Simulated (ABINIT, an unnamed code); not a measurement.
# KH2N (P2_1/m): bands and cutoff in G0W0 with ABINIT

Wanted: a converged G0W0 gap of KH2N (P2_1/m), or an estimate of the limit.

Program: ABINIT 10.8.3. Level of theory: LDA and many-body steps on it, plane waves. Results are calculated unless marked as measured.

### 1. The starting structure

Symmetry: P2_1/m, No. 11, monoclinic system. The conventional cell has a = 4.586 Å, b = 3.904 Å, c = 6.223 Å, α = 90.00°, β = 95.80°, γ = 90.00°. Nearest to K lie 6 H at 2.75 to 2.80 Å and 6 N at 2.99 to 3.26 Å. H has 1 N at 1.04 Å and 3 H at 1.64 to 2.34 Å and 3 K at 2.75 to 2.80 Å nearest. Nearest to N lie 6 H at 1.04 to 3.15 Å and 6 K at 2.99 to 3.26 Å. Farther neighbours and most contacts between anions are not listed.

Coordinates:

```cif
data_structure
_symmetry_space_group_name_H-M 'P 1'
_symmetry_Int_Tables_number 1
_cell_length_a 4.5860
_cell_length_b 3.9040
_cell_length_c 6.2230
_cell_angle_alpha 90.000
_cell_angle_beta 95.800
_cell_angle_gamma 90.000
_cell_volume 110.84
loop_
_atom_site_label
_atom_site_type_symbol
_atom_site_fract_x
_atom_site_fract_y
_atom_site_fract_z
_atom_site_occupancy
K1 K 0.22800 0.25000 0.29500 1
K2 K 0.77200 0.75000 0.70500 1
H3 H 0.29000 0.04000 0.88000 1
H4 H 0.71000 0.54000 0.12000 1
H5 H 0.71000 0.96000 0.12000 1
H6 H 0.29000 0.46000 0.88000 1
N7 N 0.28900 0.25000 0.77800 1
N8 N 0.71100 0.75000 0.22200 1
```

The cell and positions come from the Crystallography Open Database and are kept as given unless a step says otherwise.

### 2. Empty states on the mesh, 4×4×2 mesh, 293 bands

This step: ABINIT 10.8.3; DFT, LDA, plane waves, norm-conserving pseudopotentials.

The sums over transitions need many empty states on a uniform mesh; this step solves for them.

Contents of run.abi:

```
acell 3*1.0 Angstrom
rprim 
  4.586000000000 -0.000000000000 -0.000000000000
  -0.000000000000 3.904000000000 0.000000000000
  -0.628873337400 0.000000000000 6.191142651000
ntypat 3
znucl 19 1 7
natom 8
typat 1 1 2 2 2 2 3 3
xred 
  0.228000000000 0.250000000000 0.295000000000
  0.772000000000 0.750000000000 0.705000000000
  0.290000000000 0.040000000000 0.880000000000
  0.710000000000 0.540000000000 0.120000000000
  0.710000000000 0.960000000000 0.120000000000
  0.290000000000 0.460000000000 0.880000000000
  0.289000000000 0.250000000000 0.778000000000
  0.711000000000 0.750000000000 0.222000000000
pp_dirpath "pseudos"
pseudos "K.upf, H.upf, N.upf"
ecut 36
ngkpt 4 4 2
nshiftk 1
shiftk 0 0 0
kptopt 1
chksymbreak 0
iscf -2
irdden 1
istwfk *1
nband 293
nbdbuf 26
tolwfr 1e-09
nstep 60
prtvol 0
indata_prefix "in"
outdata_prefix "out"
tmpdata_prefix "tmp"
```

Command:

```
$ OMP_NUM_THREADS=1 mpirun -n 4 abinit run.abi > log
```

Numbers of over 12 decimals in the logs are rounded to 6 here.

What it wrote:

```text
.Version 10.8.3 of ABINIT. v10.8.2 released Aug 2026.

 Symmetries : space group P2_1/m (# 11); Bravais mP (primitive monocl.)
[... echo of the input left out ...]
== DATASET  1 ==================================================================
-   mpi_nproc: 4, omp_nthreads: 1 (-1 if OMP is not activated)

--- !DatasetInfo
iteration_state: {dtset: 1, }
dimensions: {natom: 8, nkpt: 18, mband: 293, nsppol: 1, nspinor: 1, nspden: 1, mpw: 7764, }
cutoff_energies: {ecut:  36.0, pawecutdg:  -1.0, }
[...]
3.57769    3.58257    3.59403    3.59477    3.60080    3.62997    3.63683    3.63934
   3.64525    3.64867    3.65065    3.65897    3.66591    3.66799    3.67405    3.68906
   3.71061    3.71310    3.71586    3.72677    3.73516
 prteigrs : prtvol=0 or 1, do not print more k-points.

== END DATASET(S) ==============================================================
================================================================================

 -outvars: echo values of variables after computation  --------
            nband         293
             nkpt          18
          spgroup          11
 [... the other variables as echoed above ...]

 Calculation completed.
```

The job ended after 8.4 min (4 MPI ranks of Arm Neoverse V2, shared host; peak memory 0.92 GiB; 34 min of CPU time).

Numbers from this step:

| Property | Result |
| --- | --- |
| gap | 1.719 eV |
| k of the valence top | 0, 0, 0 |
| k of the conduction bottom | 0, 0, 0 |
| least direct gap | 1.719 eV |
| k points computed | 18 |
| lowest point of the top converged band, above the valence top | 92.5163 eV |

On this mesh the gap is 1.719 eV.

The density comes from a self-consistent run that is not shown.

### 3. Screening, 4×4×2 mesh, 47 bands, screening to 76.2 eV

The RPA dielectric matrix is built and inverted for each q.

This step: RPA screening on LDA, plane waves, norm-conserving pseudopotentials.

Changes to run.abi since step 2:

```diff
@@ -26,10 +26,11 @@
 chksymbreak 0
-iscf -2
-irdden 1
 istwfk *1
-nband 293
-nbdbuf 26
-tolwfr 1e-09
-nstep 60
-prtvol 0
+occopt 1
+irdwfk 1
+optdriver 3
+nband 47
+ecuteps 2.8
+inclvkb 2
+awtr 1
+symchi 1
 indata_prefix "in"
```

What it wrote:

```text
.Version 10.8.3 of ABINIT. v10.8.2 released Aug 2026.

 Symmetries : space group P2_1/m (# 11); Bravais mP (primitive monocl.)
[... echo of the input left out ...]
== DATASET  1 ==================================================================
-   mpi_nproc: 4, omp_nthreads: 1 (-1 if OMP is not activated)

--- !DatasetInfo
iteration_state: {dtset: 1, }
dimensions: {natom: 8, nkpt: 18, mband: 47, nsppol: 1, nspinor: 1, nspden: 1, mpw: 7764, }
cutoff_energies: {ecut:  36.0, pawecutdg:  -1.0, }
electrons: {nelect:   3.20000000E+01, charge:   0.00000000E+00, occopt:   1.00000000E+00, tsmear:   1.00000000E-02, }

 SCREENING: Calculation of the susceptibility and dielectric matrices

 Based on a program developped by R.W. Godby, V. Olevano, G. Onida, and L. Reining.
 Incorporated in ABINIT by V. Olevano, G.-M. Rignanese, and M. Torrent.
.Using double precision arithmetic ; gwpc =  8

[... cell and pseudopotentials left out ...]
--------------------------------------------------------------------------------

 ==== K-mesh for the wavefunctions ====
 Number of points in the irreducible wedge :    18
[... list of points left out ...]
 Together with  4 symmetry operations and time-reversal symmetry
 yields    32 points in the full Brillouin Zone.

 ==== Q-mesh for the screening function ====
 Number of points in the irreducible wedge :    18
[... list of points left out ...]
 Together with  4 symmetry operations and time-reversal symmetry
 yields    32 points in the full Brillouin Zone.

 setmesh: FFT mesh size selected  =    36x   30x   45
          total number of points  =        48600

 vcoul_init : cutoff-mode = AUXILIARY_FUNCTION
 q-points for optical limit:   1
     1)      0.000010    0.000020    0.000030

- screening: taking advantage of time-reversal symmetry
- Maximum band index for partially occupied states nbvw = 16
- Remaining bands to be divided among processors   nbcw = 31
- Number of bands treated by each node ~7

 Number of electrons calculated from density =   32.0000; Expected =   32.0000
 average of density, n =  0.042780
 r_s =    1.7737
 omega_plasma =   19.9515 [eV]

 calculating chi0 at frequencies [eV] :
  1    0.000000E+00    0.000000E+00
  2    0.000000E+00    1.995147E+01

--------------------------------------------------------------------------------
  q-point number  1        q = ( 0.000000, 0.000000, 0.000000) [r.l.u.]
--------------------------------------------------------------------------------
[... chi0 elements left out ...]
 For q-point:  0.000010 0.000020 0.000030
  dielectric constant =   2.6051
  dielectric constant without local fields =   2.9594

  Average fulfillment of the sum rule on Im[epsilon] for q-point    1 :     38.05  [%]
[... wings left out ...]
  q-point number  2        q = ( 0.250000, 0.000000, 0.000000) [r.l.u.]
--------------------------------------------------------------------------------
[... chi0 elements left out ...]
  Average fulfillment of the sum rule on Im[epsilon] for q-point    2 :     53.67  [%]

 [... 16 further q-points ...]
```

The job ended after 54 s (4 MPI ranks; peak memory 2 GiB; 3.6 min of CPU time).

This step gave:

```
ε∞ with local fields, on this mesh, along the program's q direction : 2.605
the same without local fields                                       : 2.959
plasma frequency                                                    : 19.95 eV
plane waves in the screening matrix                                 : 177
```

Local fields lower ε∞ by 12 %. On a Γ-centred mesh this coarse the value itself is usually too large, while a short band sum pulls it down.

### 4. 47 bands, 76.2 eV

The self-energy is evaluated for the states that the input lists, and the levels follow from it, in one-shot runs by the linearised quasiparticle equation.

This step: G0W0 on LDA, plane waves, norm-conserving pseudopotentials.

Changes to run.abi since step 3:

```diff
@@ -29,8 +29,15 @@
 irdwfk 1
-optdriver 3
+optdriver 4
 nband 47
+gwcalctyp 0
+ecutsigx 36
+symsigma 1
+nkptgw 1
+kptgw 
+  0.0000000000 0.0000000000 0.0000000000
+bdgw 
+  15 18
 ecuteps 2.8
-inclvkb 2
-awtr 1
-symchi 1
+irdscr 1
+ppmodel 1
 indata_prefix "in"
```

What it wrote:

```text
.Version 10.8.3 of ABINIT. v10.8.2 released Aug 2026.

 Symmetries : space group P2_1/m (# 11); Bravais mP (primitive monocl.)
[... echo of the input left out ...]
== DATASET  1 ==================================================================
-   mpi_nproc: 4, omp_nthreads: 1 (-1 if OMP is not activated)

--- !DatasetInfo
iteration_state: {dtset: 1, }
dimensions: {natom: 8, nkpt: 18, mband: 47, nsppol: 1, nspinor: 1, nspden: 1, mpw: 7764, }
cutoff_energies: {ecut:  36.0, pawecutdg:  -1.0, }
electrons: {nelect:   3.20000000E+01, charge:   0.00000000E+00, occopt:   1.00000000E+00, tsmear:   1.00000000E-02, }

 SIGMA: Calculation of the GW corrections

 Based on a program developped by R.W. Godby, V. Olevano, G. Onida, and L. Reining.
 Incorporated in ABINIT by V. Olevano, G.-M. Rignanese, and M. Torrent.
.Using double precision arithmetic ; gwpc =  8

[... cell and pseudopotentials left out ...]
--------------------------------------------------------------------------------

 ==== K-mesh for the wavefunctions ====
 Number of points in the irreducible wedge :    18
[... list of points left out ...]
 Together with  4 symmetry operations and time-reversal symmetry
 yields    32 points in the full Brillouin Zone.

 ==== Q-mesh for screening function ====
 Number of points in the irreducible wedge :    18
[... list of points left out ...]
 Together with  4 symmetry operations and time-reversal symmetry
 yields    32 points in the full Brillouin Zone.

 vcoul_init : cutoff-mode = AUXILIARY_FUNCTION
 q-points for optical limit:   1
     1)      0.000010    0.000020    0.000030
 setmesh: FFT mesh size selected  =    48x   40x   64
          total number of points  =       122880

 Number of electrons calculated from density =   32.0000; Expected =   32.0000
 average of density, n =  0.042780
 r_s =    1.7737
 omega_plasma =   19.9515 [eV]

 === KS Band Gaps ===
  >>>> For spin  1
   Minimum direct gap =   1.7196 [eV], located at k-point      :   0.0000  0.0000  0.0000
   Fundamental gap    =   1.7196 [eV], Top of valence bands at :   0.0000  0.0000  0.0000
                                       Bottom of conduction at :   0.0000  0.0000  0.0000
 SIGMA fundamental parameters:
 PLASMON POLE MODEL  1
 number of plane-waves for SigmaX                 7699
 number of plane-waves for SigmaC and W            177
 number of plane-waves for wavefunctions          7699
 number of bands                                    47
 number of independent spin polarizations            1
 number of spinorial components                      1
 number of k-points in IBZ                          18
 number of q-points in IBZ                          18
 number of symmetry operations                       4
 number of k-points in BZ                           32
 number of q-points in BZ                           32
 number of frequencies for dSigma/dE                 9
 frequency step for dSigma/dE [eV]                0.25
 number of omega for Sigma on real axis              0
 max omega for Sigma on real axis  [eV]           0.00
 zcut for avoiding poles [eV]                     0.10

 EPSILON^-1 parameters (SCR file):
 dimension of the eps^-1 matrix on file            177
 dimension of the eps^-1 matrix used               177
 number of plane-waves for wavefunctions          7699
 number of bands                                    47
 number of q-points in IBZ                          18
 number of frequencies                               2
 number of real frequencies                          1
 number of imag frequencies                          1

 matrix elements of self-energy operator (all in [eV])

 Perturbative Calculation

--- !SelfEnergy_ee
iteration_state: {dtset: 1, }
kpoint     : [   0.000,    0.000,    0.000, ]
spin       : 1
KS_gap     :    1.720
QP_gap     :    3.746
Delta_QP_KS:    2.027
data: !SigmaeeData |
     Band     E0 <VxcDFT>   SigX SigC(E0)      Z dSigC/dE  Sig(E)    E-E0       E
       15   1.014 -14.797 -19.091   3.545   0.781  -0.280 -15.382  -0.585   0.430
       16   1.453 -15.443 -19.524   3.547   0.783  -0.278 -15.861  -0.418   1.035
       17   3.172  -8.924  -4.621  -2.418   0.853  -0.172  -7.316   1.608   4.781
       18   5.166  -8.627  -3.773  -2.481   0.857  -0.166  -6.592   2.035   7.200

== END DATASET(S) ==============================================================
================================================================================

 -outvars: echo values of variables after computation  --------
           etotal      0.0000000000E+00
            nband          47
             nkpt          18
          spgroup          11
 [... the other variables as echoed above ...]

 Calculation completed.
```

Run time: 4.9 s. Hardware: 4 MPI ranks; peak memory 1.2 GiB.

Numbers from this step:

```
G0W0 gap on the points computed              : 3.746 eV
starting gap on the mesh                     : 1.719 eV
k of the valence top                         : 0, 0, 0
k of the conduction bottom                   : 0, 0, 0
Z at the valence top                         : 0.783
Z at the conduction bottom                   : 0.853
least direct G0W0 gap on the computed points : 3.746 eV
```

The gap on the mesh goes from 1.72 eV to 3.75 eV, a correction of +2.03 eV.

### 5. Screening, 4×4×2 mesh, 118 bands, screening to 141.5 eV

This step: RPA screening on LDA, plane waves, norm-conserving pseudopotentials.

Changes to run.abi since step 4:

```diff
@@ -29,15 +29,8 @@
 irdwfk 1
-optdriver 4
-nband 47
-gwcalctyp 0
-ecutsigx 36
-symsigma 1
-nkptgw 1
-kptgw 
-  0.0000000000 0.0000000000 0.0000000000
-bdgw 
-  15 18
-ecuteps 2.8
-irdscr 1
-ppmodel 1
+optdriver 3
+nband 118
+ecuteps 5.2
+inclvkb 2
+awtr 1
+symchi 1
 indata_prefix "in"
```

What it wrote:

```text
.Version 10.8.3 of ABINIT. v10.8.2 released Aug 2026.

 Symmetries : space group P2_1/m (# 11); Bravais mP (primitive monocl.)
[... echo of the input left out ...]
== DATASET  1 ==================================================================
-   mpi_nproc: 4, omp_nthreads: 1 (-1 if OMP is not activated)

--- !DatasetInfo
iteration_state: {dtset: 1, }
dimensions: {natom: 8, nkpt: 18, mband: 118, nsppol: 1, nspinor: 1, nspden: 1, mpw: 7764, }
cutoff_energies: {ecut:  36.0, pawecutdg:  -1.0, }
electrons: {nelect:   3.20000000E+01, charge:   0.00000000E+00, occopt:   1.00000000E+00, tsmear:   1.00000000E-02, }

 SCREENING: Calculation of the susceptibility and dielectric matrices

 Based on a program developped by R.W. Godby, V. Olevano, G. Onida, and L. Reining.
 Incorporated in ABINIT by V. Olevano, G.-M. Rignanese, and M. Torrent.
.Using double precision arithmetic ; gwpc =  8

[... cell and pseudopotentials left out ...]
--------------------------------------------------------------------------------

 ==== K-mesh for the wavefunctions ====
 Number of points in the irreducible wedge :    18
[... list of points left out ...]
 Together with  4 symmetry operations and time-reversal symmetry
 yields    32 points in the full Brillouin Zone.

 ==== Q-mesh for the screening function ====
 Number of points in the irreducible wedge :    18
[... list of points left out ...]
 Together with  4 symmetry operations and time-reversal symmetry
 yields    32 points in the full Brillouin Zone.

 setmesh: FFT mesh size selected  =    36x   30x   45
          total number of points  =        48600

 vcoul_init : cutoff-mode = AUXILIARY_FUNCTION
 q-points for optical limit:   1
     1)      0.000010    0.000020    0.000030

- screening: taking advantage of time-reversal symmetry
- Maximum band index for partially occupied states nbvw = 16
- Remaining bands to be divided among processors   nbcw = 102
- Number of bands treated by each node ~25

 Number of electrons calculated from density =   32.0000; Expected =   32.0000
 average of density, n =  0.042780
 r_s =    1.7737
 omega_plasma =   19.9515 [eV]

 calculating chi0 at frequencies [eV] :
  1    0.000000E+00    0.000000E+00
  2    0.000000E+00    1.995147E+01

--------------------------------------------------------------------------------
  q-point number  1        q = ( 0.000000, 0.000000, 0.000000) [r.l.u.]
--------------------------------------------------------------------------------
[... chi0 elements left out ...]
 For q-point:  0.000010 0.000020 0.000030
  dielectric constant =   2.6101
  dielectric constant without local fields =   3.0019

  Average fulfillment of the sum rule on Im[epsilon] for q-point    1 :     62.11  [%]
[... wings left out ...]
  q-point number  2        q = ( 0.250000, 0.000000, 0.000000) [r.l.u.]
--------------------------------------------------------------------------------
[... chi0 elements left out ...]
  Average fulfillment of the sum rule on Im[epsilon] for q-point    2 :     72.00  [%]

 [... 16 further q-points ...]
```

Wall time 3.8 min (4 MPI ranks); peak memory 3 GiB.

Numbers from this step:

```
ε∞ with local fields, on this mesh, along the program's q direction : 2.610
the same without local fields                                       : 3.002
plasma frequency                                                    : 19.95 eV
plane waves in the screening matrix                                 : 425
```

[end of part 1 of 2]

[Paths, hosts, dates, memory and timing lines, banners, echoed tables and standing remarks are left out of the program output.]

[Logs are printed without paths, hosts, clocks, repeated set-up lines and the standing remarks that a program may print on its own settings, such as how far it seeks lower states.]

[Runs of the session that timed out or met a known fault of the program may be left out.]

[Hosts, paths, dates, database ids (printed as entryN), source tags and the programs' standing remarks are cut or masked in the printed files.]

[G0W0 gaps are taken among the corrected bands and points alone; a level outside them can change the order at an edge.]

[Where the unnamed code stands beside ABINIT at settings called matched, ABINIT's density can come from a denser mesh and the files from another edition; pairs whose starting gaps differed by over 0.03 eV were left out, so agreement reads better than it is.]
